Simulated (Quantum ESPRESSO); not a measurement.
# Li2O (Fm-3m): from the cell to the phonon bands, part 2 of 5

How does Li2O (Fm-3m) vibrate, and is this structure a minimum?

Quantum ESPRESSO 7.5; DFT LDA, scalar-relativistic, plane waves, PseudoDojo norm-conserving pseudopotentials.

So far. Step 2 (A probe with smearing): A gap of 4.8 eV opens on this mesh, so the crystal is taken as an insulator; the start stands at -6.4 GPa. Step 4 (Self-consistent run for the response): The cell stands at -0.002 GPa, close enough for phonons.

**5. Linear response on the mesh**

Linear response treats each wavevector in the unit cell, with no supercell; the 4×4×4 mesh fixes the range of the force constants to be had.

File ph.in:

```
phonons
&inputph
   prefix = 'x'
   outdir = './tmp'
   fildyn = 'x.dyn'
   tr2_ph = 1.0d-18
   epsil = .true.
   ldisp = .true.
   nq1 = 4
   nq2 = 4
   nq3 = 4
/
```

The run is started by

```console
$ OMP_NUM_THREADS=1 mpirun -n 4 ph.x -nk 4 -in ph.in > ph.out
```

Numbers of over 12 decimals in the logs are rounded to 6 here.

The program printed:

```text
[banners, grids, parts of the stress and lines that vanish by symmetry left out]
[banner, memory and clock lines left out]
Program PHONON v.7.5

[...]
Exchange-correlation= PW
                           (   1   4   0   0   0   0   0)
[...]
(   8 q-points):
[...]
kinetic-energy cut-off    =      92.0000  Ry
     charge density cut-off    =     368.0000  Ry
     convergence threshold     =      1.0E-18
[...]
Exchange-correlation= PW
                           (   1   4   0   0   0   0   0)
[...]
q = (   0.0000000   0.0000000   0.0000000 )
     49 Sym.Ops. (with q -> -q+G )
     G cutoff =  335.7045  (  18149 G-vectors)     FFT grid: ( 40, 40, 40)
     number of k points=    29
[...]
Mode symmetry, O_h (m-3m)  point group:
[...]
Dielectric constant
[...]
End of electric fields calculation
          Dielectric constant in cartesian axis
          (       2.896851366      -0.000000000      -0.000000000 )
          (      -0.000000000       2.896851366      -0.000000000 )
          (      -0.000000000      -0.000000000       2.896851366 )
          Effective charges (d Force / dE) in cartesian axis without acoustic sum rule applied (asr)
           atom    1  Li    Mean Z*:        0.88901
      Ex  (        0.88901       -0.00000       -0.00000 )
      Ey  (       -0.00000        0.88901        0.00000 )
      Ez  (       -0.00000        0.00000        0.88901 )
           atom    2  Li    Mean Z*:        0.88901
      Ex  (        0.88901       -0.00000       -0.00000 )
      Ey  (       -0.00000        0.88901        0.00000 )
      Ez  (       -0.00000        0.00000        0.88901 )
           atom    3  O     Mean Z*:       -1.77760
      Ex  (       -1.77760        0.00000       -0.00000 )
      Ey  (        0.00000       -1.77760       -0.00000 )
      Ez  (        0.00000       -0.00000       -1.77760 )
          Effective charges Sum: Mean:        0.00041
[...]
Effective charges (d Force / dE) in cartesian axis with asr applied:
           atom    1  Li    Mean Z*:        0.88887
[...]
atom    2  Li    Mean Z*:        0.88887
[...]
atom    3  O     Mean Z*:       -1.77774
[...]
Representation #   1 modes #   1   2   3
[...]
End of self-consistent calculation
     Convergence has been achieved
     Representation #   2 modes #   4   5   6
[...]
End of self-consistent calculation
     Convergence has been achieved
     Representation #   3 modes #   7   8   9
[...]
End of self-consistent calculation
     Convergence has been achieved
[...]
Dielectric constant in cartesian axis
          (       2.896851366      -0.000000000      -0.000000000 )
          (      -0.000000000       2.896851366      -0.000000000 )
          (      -0.000000000      -0.000000000       2.896851366 )
          Effective charges (d Force / dE) in cartesian axis without acoustic sum rule applied (asr)
           atom    1  Li    Mean Z*:        0.88901
      Ex  (        0.88901       -0.00000       -0.00000 )
      Ey  (       -0.00000        0.88901        0.00000 )
      Ez  (       -0.00000        0.00000        0.88901 )
           atom    2  Li    Mean Z*:        0.88901
      Ex  (        0.88901       -0.00000       -0.00000 )
      Ey  (       -0.00000        0.88901        0.00000 )
      Ez  (       -0.00000        0.00000        0.88901 )
           atom    3  O     Mean Z*:       -1.77760
      Ex  (       -1.77760        0.00000       -0.00000 )
      Ey  (        0.00000       -1.77760       -0.00000 )
      Ez  (        0.00000       -0.00000       -1.77760 )
          Effective charges Sum: Mean:        0.00041
[...]
Effective charges (d Force / dE) in cartesian axis with asr applied:
           atom    1  Li    Mean Z*:        0.88887
[...]
atom    2  Li    Mean Z*:        0.88887
[...]
atom    3  O     Mean Z*:       -1.77774
[...]
Effective charges (d P / du) in cartesian axis
[...]
q = (    0.000000000   0.000000000   0.000000000 )
[...]
freq (    1) =      -0.026463 [THz] =      -0.882727 [cm-1]
     freq (    2) =      -0.026463 [THz] =      -0.882727 [cm-1]
     freq (    3) =      -0.026463 [THz] =      -0.882727 [cm-1]
     freq (    4) =      14.421766 [THz] =     481.058337 [cm-1]
     freq (    5) =      14.421766 [THz] =     481.058337 [cm-1]
     freq (    6) =      14.421766 [THz] =     481.058337 [cm-1]
     freq (    7) =      16.873052 [THz] =     562.824437 [cm-1]
     freq (    8) =      16.873052 [THz] =     562.824437 [cm-1]
     freq (    9) =      16.873052 [THz] =     562.824437 [cm-1]
[...]
Mode symmetry, O_h (m-3m)  point group:
     freq (   1-   3) =         -0.9  [cm-1]   --> T_1u G_15  G_4- I
     freq (   4-   6) =        481.1  [cm-1]   --> T_1u G_15  G_4- I
     freq (   7-   9) =        562.8  [cm-1]   --> T_2g G_25' G_5+ R
[...]
Mode symmetry, C_3v (3m)   point group:
[...]
Representation #   1 mode #   1
[...]
End of self-consistent calculation
     Convergence has been achieved
     Representation #   2 mode #   2
[...]
Convergence has been achieved
     Representation #   3 mode #   3
[...]
Convergence has been achieved
     Representation #   4 modes #   4   5
[...]
Convergence has been achieved
     Representation #   5 modes #   6   7
[...]
Convergence has been achieved
     Representation #   6 modes #   8   9
[...]
Convergence has been achieved
[...]
q = (   -0.176776695   0.176776695  -0.176776695 )
[...]
freq (    1) =       5.789802 [THz] =     193.127023 [cm-1]
     freq (    2) =       5.789802 [THz] =     193.127023 [cm-1]
     freq (    3) =       8.418450 [THz] =     280.809260 [cm-1]
     freq (    4) =      14.427857 [THz] =     481.261494 [cm-1]
     freq (    5) =      14.427857 [THz] =     481.261494 [cm-1]
[...]
Mode symmetry, C_3v (3m)   point group:
     freq (   1-   2) =        193.1  [cm-1]   --> E    L_3
     freq (   3-   3) =        280.8  [cm-1]   --> A_1  L_1
     freq (   4-   5) =        481.3  [cm-1]   --> E    L_3
     freq (   6-   7) =        541.4  [cm-1]   --> E    L_3
     freq (   8-   8) =        560.8  [cm-1]   --> A_1  L_1
     freq (   9-   9) =        698.0  [cm-1]   --> A_1  L_1
[...]
Mode symmetry, D_3d (-3m)  point group:
[...]
Representation #   1 mode #   1
[...]
Convergence has been achieved
     Representation #   2 modes #   2   3
[...]
Convergence has been achieved
[...]
Convergence has been achieved
[...]
Convergence has been achieved
[...]
Convergence has been achieved
[...]
q = (    0.353553391  -0.353553391   0.353553391 )
[...]
Mode symmetry, D_3d (-3m)  point group:
     freq (   1-   2) =        289.2  [cm-1]   --> E_u  L_3'
     freq (   3-   3) =        438.2  [cm-1]   --> A_2u L_2'
     freq (   4-   5) =        482.9  [cm-1]   --> E_g  L_3
     freq (   6-   7) =        508.6  [cm-1]   --> E_u  L_3'
     freq (   8-   8) =        589.3  [cm-1]   --> A_2u L_2'
     freq (   9-   9) =        595.1  [cm-1]   --> A_1g L_1
[...]
Mode symmetry, C_4v (4mm)  point group:
[...]
q = (    0.000000000   0.353553391   0.000000000 )
[...]
Mode symmetry, C_4v (4mm)  point group:
     freq (   1-   2) =        193.2  [cm-1]   --> E    G_5 D_5
     freq (   3-   3) =        344.8  [cm-1]   --> A_1  G_1 D_1
     freq (   4-   4) =        440.5  [cm-1]   --> B_2  G_4 D_2'
     freq (   5-   6) =        448.4  [cm-1]   --> E    G_5 D_5
     freq (   7-   8) =        592.2  [cm-1]   --> E    G_5 D_5
     freq (   9-   9) =        746.9  [cm-1]   --> A_1  G_1 D_1
[...]
Mode symmetry, C_s (m)     point group:
[...]
q = (    0.530330086  -0.176776695   0.530330086 )
[...]
Mode symmetry, C_s (m)     point group:
     freq (   1-   1) =        302.2  [cm-1]   --> A''
     freq (   2-   2) =        332.1  [cm-1]   --> A'
     freq (   3-   3) =        347.4  [cm-1]   --> A'
     freq (   4-   4) =        412.9  [cm-1]   --> A''
     freq (   5-   5) =        417.8  [cm-1]   --> A'
     freq (   6-   6) =        476.1  [cm-1]   --> A'
     freq (   7-   7) =        583.7  [cm-1]   --> A''
     freq (   8-   8) =        605.5  [cm-1]   --> A'
     freq (   9-   9) =        702.2  [cm-1]   --> A'
[...]
Mode symmetry, C_2v (mm2)  point group:
[...]
q = (    0.353553391   0.000000000   0.353553391 )
[...]
Mode symmetry, C_2v (mm2)  point group:
     freq (   1-   1) =        252.3  [cm-1]   --> B_2  D_4  S_4
     freq (   2-   2) =        301.8  [cm-1]   --> B_1  D_3  S_3
     freq (   3-   3) =        401.0  [cm-1]   --> A_1  D_1  S_1
     freq (   4-   4) =        443.0  [cm-1]   --> B_2  D_4  S_4
     freq (   5-   5) =        450.2  [cm-1]   --> A_2  D_2  S_2
     freq (   6-   6) =        482.0  [cm-1]   --> B_2  D_4  S_4
     freq (   7-   7) =        531.4  [cm-1]   --> B_1  D_3  S_3
     freq (   8-   8) =        621.3  [cm-1]   --> A_1  D_1  S_1
     freq (   9-   9) =        671.2  [cm-1]   --> A_1  D_1  S_1
[...]
Mode symmetry, D_4h(4/mmm) point group:
[...]
Convergence has been achieved
[...]
q = (    0.000000000  -0.707106781   0.000000000 )
[...]
freq (    8) =      18.581407 [THz] =     619.809013 [cm-1]
     freq (    9) =      22.687958 [THz] =     756.788812 [cm-1]
[...]
Mode symmetry, D_4h(4/mmm) point group:
     freq (   1-   1) =        264.0  [cm-1]   --> B_1u X_2' M_2'
     freq (   2-   3) =        307.6  [cm-1]   --> E_g  X_5  M_5
     freq (   4-   5) =        386.3  [cm-1]   --> E_u  X_5' M_5'
     freq (   6-   6) =        488.7  [cm-1]   --> A_2u X_4' M_4'
     freq (   7-   8) =        619.8  [cm-1]   --> E_u  X_5' M_5'
     freq (   9-   9) =        756.8  [cm-1]   --> A_1g X_1  M_1
[...]
Mode symmetry, D_2d (-42m) point group:
[...]
Convergence has been achieved
[...]
Convergence has been achieved
[...]
Convergence has been achieved
     Representation #   4 mode #   4
[...]
Convergence has been achieved
     Representation #   5 mode #   5
[...]
Convergence has been achieved
     Representation #   6 modes #   6   7
[...]
End of self-consistent calculation
     Convergence has been achieved
     Representation #   7 modes #   8   9
[...]
End of self-consistent calculation
     Convergence has been achieved
[...]
q = (   -0.353553391  -0.707106781   0.000000000 )
[...]
freq (    1) =       8.450240 [THz] =     281.869667 [cm-1]
     freq (    2) =       8.728996 [THz] =     291.167975 [cm-1]
     freq (    3) =      11.859944 [THz] =     395.605161 [cm-1]
     freq (    4) =      13.282107 [THz] =     443.043405 [cm-1]
[...]
freq (    8) =      20.137954 [THz] =     671.729852 [cm-1]
     freq (    9) =      20.654849 [THz] =     688.971600 [cm-1]
[...]
Mode symmetry, D_2d (-42m) point group:
     freq (   1-   1) =        281.9  [cm-1]   --> B_1  X_2  W_1'
     freq (   2-   2) =        291.2  [cm-1]   --> A_2  X_4  W_2'
     freq (   3-   3) =        395.6  [cm-1]   --> B_2  X_3  W_2
     freq (   4-   5) =        443.0  [cm-1]   --> E    X_5  W_3
     freq (   6-   7) =        490.7  [cm-1]   --> E    X_5  W_3
     freq (   8-   8) =        671.7  [cm-1]   --> B_2  X_3  W_2
     freq (   9-   9) =        689.0  [cm-1]   --> A_1  X_1  W_1
```

Run time: 28 min. Hardware: 4 MPI ranks of Arm Neoverse V1, shared host; 1.8 h of CPU time.

Numbers from this step:

```
miss of the charge sum rule                                        : 4.20e-4 e
largest acoustic frequency at the zone centre before the sum rule  : -0.88 cm⁻¹
highest optical zone-centre mode (no LO-TO term)                   : 562.8 cm⁻¹
lowest optical zone-centre mode                                    : 481.1 cm⁻¹
mean high-frequency dielectric constant                            : 2.897
largest Born charge in size (third of the trace)                   : 1.778 e
lowest mode on the q mesh (acoustic ones at the zone centre apart) : 193.1 cm⁻¹
```

Frequencies (cm⁻¹) at each irreducible wavevector; negative means imaginary. Frequencies by wavevector:

```csv
q (fractions),star,mode 1,mode 2,mode 3,mode 4,mode 5,mode 6,mode 7,mode 8,mode 9
0 0 0,1,-0.88,-0.88,-0.88,481.1,481.1,481.1,562.8,562.8,562.8
0 0 0.25,8,193.1,193.1,280.8,481.3,481.3,541.4,541.4,560.8,698
0 0 -0.5,4,289.2,289.2,438.2,482.9,482.9,508.6,508.6,589.3,595.1
0 0.25 0.25,6,193.2,193.2,344.8,440.5,448.4,448.4,592.2,592.2,746.9
0 0.25 -0.5,24,302.2,332.1,347.4,412.9,417.8,476.1,583.7,605.5,702.2
0 0.25 -0.25,12,252.3,301.8,401,442.9,450.2,482,531.5,621.3,671.2
0 -0.5 -0.5,3,264,307.6,307.6,386.3,386.3,488.7,619.8,619.8,756.8
0.25 -0.5 -0.25,6,281.9,291.2,395.6,443,443,490.7,490.7,671.7,689
```

Born charge (rows field, columns displacement), before the sum rule (e), principal values of the symmetric part by kind of site:

| atom | atoms with these values | low | middle | high | mean |
| --- | --- | --- | --- | --- | --- |
| Li1 | 2 | 0.89 | 0.89 | 0.89 | 0.89 |
| O3 | 1 | -1.78 | -1.78 | -1.78 | -1.78 |

In full for Li1:

```
0.89 0.00 0.00
0.00 0.89 0.00
0.00 0.00 0.89
```

High-frequency dielectric tensor:

```
2.90 0.00 0.00
0.00 2.90 0.00
0.00 0.00 2.90
```

The acoustic modes at Γ come out as far as 0.9 cm⁻¹ from zero, where they should vanish, a small numerical error; the Born charges miss their sum rule by 4.2e-4 e, which is good.

**6. Force constants in real space**

The dynamical matrices of the mesh are Fourier-transformed to force constants in real space, after the long-range dipole part is taken out.

File q2r.in:

```
&input
   fildyn = 'x.dyn'
   zasr = 'simple'
   flfrc = 'x.fc'
/
```

The run is started by

```console
$ q2r.x < q2r.in > q2r.out
```

The program printed:

```text
[banners, grids, parts of the stress and lines that vanish by symmetry left out]
[banner, memory and clock lines left out]
Program Q2R v.7.5

  reading grid info from file x.dyn0

  reading force constants from file x.dyn1
 macroscopic fields = T
   2.89685  -0.00000  -0.00000
  -0.00000   2.89685  -0.00000
[...]
na=            1
[...]
na=            2
[...]
na=            3
[...]
0.00000  -1.77760  -0.00000
   0.00000  -0.00000  -1.77760
  alpha Ewald:   0.912241
  nqs=            1
 q=   0.00000000  0.00000000  0.00000000
  reading force constants from file x.dyn2
  alpha Ewald:   0.912241
  nqs=            8
 q=  -0.17677670  0.17677670 -0.17677670
[...]
reading force constants from file x.dyn7
  alpha Ewald:   0.912241
  nqs=            3
[...]
reading force constants from file x.dyn8
  alpha Ewald:   0.912241
  nqs=            6
[...]
q=  -0.70710678 -0.35355339 -0.00000000
 q=   0.00000000 -0.35355339 -0.70710678

      q-space grid ok, #points =   64

      fft-check warning: sum of imaginary terms = 7.644216E-09
```

Wall time 0.48 s (1 thread).

**7. Dispersion**

From the force constants any wavevector is cheap; points of the mesh come back as solved, but for the sum rule and, in polar crystals, the LO-TO term at Γ; the rest is interpolation.

File matdyn.in:

```
&input
   asr = 'simple'
   flfrc = 'x.fc'
   flfrq = 'x.freq'
   flvec = 'x.modes'
   q_in_band_form = .true.
   q_in_cryst_coord = .true.
/
8
  0.0000000   0.0000000   0.0000000  12  ! GAMMA
  0.0000000   0.5000000   0.5000000  12  ! X
  0.0000000   0.6250000   0.3750000   1  ! U
 -0.3750000   0.3750000   0.0000000  12  ! K
  0.0000000   0.0000000   0.0000000  12  ! GAMMA
  0.0000000   0.5000000   0.0000000  12  ! L
 -0.2500000   0.5000000   0.2500000  12  ! W
  0.0000000   0.5000000   0.5000000   1  ! X
```

The run is started by

```console
$ matdyn.x -in matdyn.in > matdyn.out
```

The program printed:

```text
[banner, memory and clock lines left out]
Program MATDYN v.7.5

 mass for atomic type   1 not given; uses mass from file x.fc
 mass for atomic type   2 not given; uses mass from file x.fc
```

Wall time 0.5 s (1 thread).

This step gave:

```
lowest frequency on the path : 0 cm⁻¹
```

Matdyn.x, sum rule simple. The phonon branches at the labelled points (cm⁻¹):

```csv
point,branch 1,branch 2,branch 3,branch 4,branch 5,branch 6,branch 7,branch 8,branch 9
Γ,0,0,0,481,481,563,563,563,742
halfway,193,193,345,440,448,448,592,592,747
X,264,308,308,386,386,489,620,620,757
halfway,267,321,326,381,402,483,612,618,744
U,274,355,366,373,431,467,592,616,714
jump to K,274,355,366,373,431,467,592,616,714
halfway,206,246,331,448,495,508,522,600,694
Γ,0,0,0,481,481,563,563,563,742
halfway,193,193,281,481,481,541,541,561,698
L,289,289,438,483,483,509,509,589,595
halfway,316,327,369,411,464,499,521,633,661
W,282,291,396,443,443,491,491,672,689
halfway,270,302,371,391,404,476,585,636,733
X,264,308,308,386,386,489,620,620,757
```

The phonon branches as a text plot (rows in cm⁻¹):

```
    741 |****************          *******                   ****
    710 |                ***    ***       ***               *
    678 |                   ****             **        *****
    646 |                                      *     ****   **
    615 |       *****************               * ****        ***
    583 |   ****         ***     ***            ****         **
    552 |***                **   ***************            *
    520 |   **                *****          ***********   *
    489 |***  *     *****     ********************** ******   ***
    457 |   ****  **     ***********               ***********
    426 |      ****     ******                  ********** **
    394 |       *  *****  *** *                *     *   ********
    363 |        *      ****   *              *       ***     *
    331 |      *  *    **   **  *            *       **        *
    300 |     *    ****       *  *               ***** **********
    268 |         * ************            *  **         *******
    236 |    *   *             ** *        *  *
    205 |      **               **        * **
    173 |   * *                  ***       *
    142 |  * *                    **     **
    110 |   *                      **   **
     79 | **                        *   *
     47 | *                          **
     16 |*                             *
         Γ           X  U|K            Γ         L        W     X
```

All branches are real along the path.

**8. Density of states**

Sums over the zone need many more wavevectors than were solved, so the interpolation is sampled on a dense mesh.

File matdyn.in:

```
&input
   asr = 'simple'
   flfrc = 'x.fc'
   dos = .true.
   fldos = 'x.dos'
   nk1 = 17
   nk2 = 17
   nk3 = 17
   deltaE = 1.0
/
```

The run is started by

```console
$ matdyn.x -in matdyn.in > matdyn.out
```

The program printed:

```text
[banner, memory and clock lines left out]
Program MATDYN v.7.5

 mass for atomic type   1 not given; uses mass from file x.fc
 mass for atomic type   2 not given; uses mass from file x.fc
```

The job ended after 20 s (1 thread).

Read from the output:

| Item | Value |
| --- | --- |
| share of modes beyond 3i cm⁻¹ on the dense interpolated mesh | 0 |
| zero-point energy per atom | 85.18 meV |
| heat capacity at 300 K | 16.85 J/(mol atoms K) |
| vibrational entropy at 300 K | 11.42 J/(mol atoms K) |

The phonon density of states has structure finer than the step of the table below, so its rows give means over 20 cm⁻¹, whole bins alone (the curve runs from 0 to 755 cm⁻¹). Peaks (cm⁻¹: height): total 285.0: 0.0284, 325.0: 0.0225, 370.0: 0.0186, 415.0: 0.0335, 470.0: 0.0385, 530.0: 0.0187, 620.0: 0.0220; Li 285.0: 0.0205, 300.0: 0.0168, 325.0: 0.0130, 485.0: 0.0167, 505.0: 0.0155, 530.0: 0.0170, 620.0: 0.0212; O 325.0: 0.00944, 415.0: 0.0209, 450.0: 0.0180, 470.0: 0.0222.

Tetrahedra. Phonon density of states against wavenumber; means over each step; values in 1/cm⁻¹/cell:

| wavenumber (cm⁻¹) | total | Li | O |
| --- | --- | --- | --- |
| 20 | 1.4e-5 | 6.3e-6 | 6.3e-6 |
| 40 | 5.9e-5 | 2.8e-5 | 3.1e-5 |
| 60 | 2.4e-4 | 1.1e-4 | 1.3e-4 |
| 80 | 5.1e-4 | 2.3e-4 | 2.7e-4 |
| 100 | 8.2e-4 | 3.8e-4 | 4.3e-4 |
| 120 | 0.00121 | 5.6e-4 | 6.5e-4 |
| 140 | 0.00174 | 8.1e-4 | 9.3e-4 |
| 160 | 0.00237 | 0.00111 | 0.00126 |
| 180 | 0.00318 | 0.00151 | 0.00167 |
| 200 | 0.00420 | 0.00202 | 0.00219 |
| 220 | 0.00553 | 0.00270 | 0.00283 |
| 240 | 0.00739 | 0.00370 | 0.00369 |
| 260 | 0.0107 | 0.00580 | 0.00486 |
| 280 | 0.0237 | 0.0166 | 0.00714 |
| 300 | 0.0239 | 0.0149 | 0.00895 |
| 320 | 0.0192 | 0.0114 | 0.00781 |
| 340 | 0.0102 | 0.00574 | 0.00446 |
| 360 | 0.0127 | 0.00658 | 0.00608 |
| 380 | 0.0164 | 0.00778 | 0.00860 |
| 400 | 0.0158 | 0.00659 | 0.00924 |
| 420 | 0.0293 | 0.0115 | 0.0179 |
| 440 | 0.0282 | 0.0131 | 0.0152 |
| 460 | 0.0321 | 0.0151 | 0.0171 |
| 480 | 0.0286 | 0.0160 | 0.0126 |
| 500 | 0.0176 | 0.0138 | 0.00380 |
| 520 | 0.0127 | 0.0114 | 0.00120 |
| 540 | 0.0153 | 0.0144 | 9.0e-4 |
| 560 | 0.0143 | 0.0141 | 2.7e-4 |
| 580 | 0.0166 | 0.0162 | 3.4e-4 |
| 600 | 0.0170 | 0.0164 | 5.8e-4 |
| 620 | 0.0192 | 0.0185 | 7.1e-4 |
| 640 | 0.0104 | 0.00986 | 5.4e-4 |
| 660 | 0.00827 | 0.00738 | 8.8e-4 |
| 680 | 0.0118 | 0.0102 | 0.00163 |
| 700 | 0.0112 | 0.00939 | 0.00183 |
| 720 | 0.00980 | 0.00779 | 0.00201 |
| 740 | 0.00713 | 0.00581 | 0.00132 |

Harmonic thermodynamic functions per atom, summed over the density of states scaled to three modes an atom; melting is ignored. Thermodynamic functions:

| T (K) | F_vib (meV/atom) | S (J/mol-atom/K) | C_V (J/mol-atom/K) |
| --- | --- | --- | --- |
| 0 | 85.18 | 0 | 0 |
| 50 | 85.17 | 0.087 | 0.316 |
| 100 | 84.95 | 0.963 | 2.989 |
| 200 | 81.75 | 5.661 | 11.38 |
| 300 | 72.89 | 11.42 | 16.85 |
| 400 | 58.25 | 16.71 | 19.79 |
| 500 | 38.49 | 21.32 | 21.43 |
| 600 | 14.27 | 25.32 | 22.42 |
| 700 | -13.84 | 28.83 | 23.05 |
| 800 | -45.36 | 31.94 | 23.47 |
| 900 | -79.92 | 34.72 | 23.77 |
| 1000 | -117.2 | 37.23 | 23.98 |

At 300 K the heat capacity has reached 68 % of the Dulong-Petit value.

(Continued in part 3 of 5.)

[Host names and launcher messages were left out of these logs when they were recorded.]

[Logs are printed without paths, hosts, clocks, repeated set-up lines and the standing remarks that a program may print on its own settings, such as how far it seeks lower states.]

[Hosts, paths, dates, database ids (printed as entryN), source tags and the programs' standing remarks are cut or masked in the printed files.]
